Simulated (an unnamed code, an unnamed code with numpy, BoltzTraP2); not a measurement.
## WS2 (Tungstenite): electron mobility, acoustic against temperature, fitted and tested on a withheld row

System: WS2 (Tungstenite), 1 W and 2 S in the cell, space group R3m. Cell as run: a = 6.234, b = 6.234, c = 6.234 Å, angles 29.1, 29.1, 29.1°, 3 atoms. From the study “What limits the mobility in WS2 (Tungstenite)”.

Method: DFT PBEsol+D4, scalar-relativistic, plane waves, PAW (unnamed code). Settings shared by all rows: cutoff 420 eV. The relaxation-time mobilities include in-scattering, computed again from the inputs after a first pass without it. Two models stand side by side: the polaron model dresses the carrier and counts polar modes alone, while the relaxation-time model keeps the bare mass and adds acoustic and impurity scattering, so their mobilities need not agree. Hellwarth's formula also reads low where kT is well under the phonon energy, by about 3kT/2ħω. These are closed-form models on parabolic, isotropic bands, good for trends.

Models at n = N_ionised = 1e16 cm^-3; no intervalley or optical deformation scattering.

The table, with one value held back:

| temperature (K) | electron mobility, acoustic (cm²/Vs) |
| --- | --- |
| 100 | 21500 |
| 150 | 11700 |
| 200 | 7600 |
| 300 | 4140 |
| 400 | 2690 |
| 500 | ? |
| 700 | 1160 |

**Question.** Choose a law, fit it, and give the withheld electron mobility, acoustic (temperature = 500 K).

**Law.** Phonon-limited mobilities often follow a power of the temperature over a limited range, a straight line of ln μ against ln T. Only rows from 200 K up are used. In symbols, ln μ = c0 + c1 ln T, with electron mobility, acoustic in cm²/Vs.

**Fit.** Least squares on 4 rows: the means are 5.88617 for ln T and 8.05448 for ln μ; the sums about the means are Sxx = 0.832076 and Sxy = -1.24848. So c1 = Sxy/Sxx = -1.5004 and c0 = 8.05448 − c1 × 5.88617 = 16.886.

| temperature (K) | ln T | ln μ | computed | fit | computed − fit |
| --- | --- | --- | --- | --- | --- |
| 200 | 5.2983 | 8.9359 | 7600 | 7604.0 | -4.0 |
| 300 | 5.7038 | 8.3285 | 4140 | 4138.2 | 1.8 |
| 400 | 5.9915 | 7.8973 | 2690 | 2687.5 | 2.5 |
| 700 | 6.5511 | 7.0562 | 1160 | 1160.6 | -0.6 |

The exponent is c1 = -1.5, so μ goes as T^-1.5 over this range. This recovers the T^(−3/2) law that the deformation-potential formula has built in.

**Prediction.** At temperature = 500 K, ln T = 6.2146, the fit gives ln μ = 7.5616, so the law predicts 1922.9 cm²/Vs. The computed value is 1920 cm²/Vs, 2.9 below the prediction (0.2 % of it). The row lies between fitted rows, so this is an interpolation.

Measured cost of this study's runs, whether or not they are used above (PBEsol+D4, WS2, 3 atoms), all on 2 threads of AMD EPYC 9R45 (Zen 5), shared host:

| program | run | k-mesh | cutoff | dense mesh | runs | wall time |
| --- | --- | --- | --- | --- | --- | --- |
| unnamed code | SCF | 6×6×6 | 420 eV | – | 1 | 0.6 s |
| unnamed code | cell relaxation | 12×12×12 | 420 eV | – | 2 | 7.4 to 20 s each |
| unnamed code | SCF, dense-mesh levels and bands, from a saved state | 12×12×12 | 420 eV | 18×18×18 | 1 | 8.3 s |
| unnamed code | SCF and states at listed k-points, from a saved state | 12×12×12 | 420 eV | – | 3 | 2.8 to 4.2 s each |
| BoltzTraP2 | BoltzTraP2 interpolation and integration | – | – | 18×18×18 | 1 | 5.1 s |
| unnamed code | relaxation of atoms and states at listed k-points | 9×9×9 | 420 eV | – | 6 | 5 to 8.8 s each |
| unnamed code | DFPT phonons | 12×12×12 | 420 eV | – | 1 | 2.4 min |

[Hosts, paths, dates, database ids (printed as entryN), source tags and the programs' standing remarks are cut or masked in the printed files.]
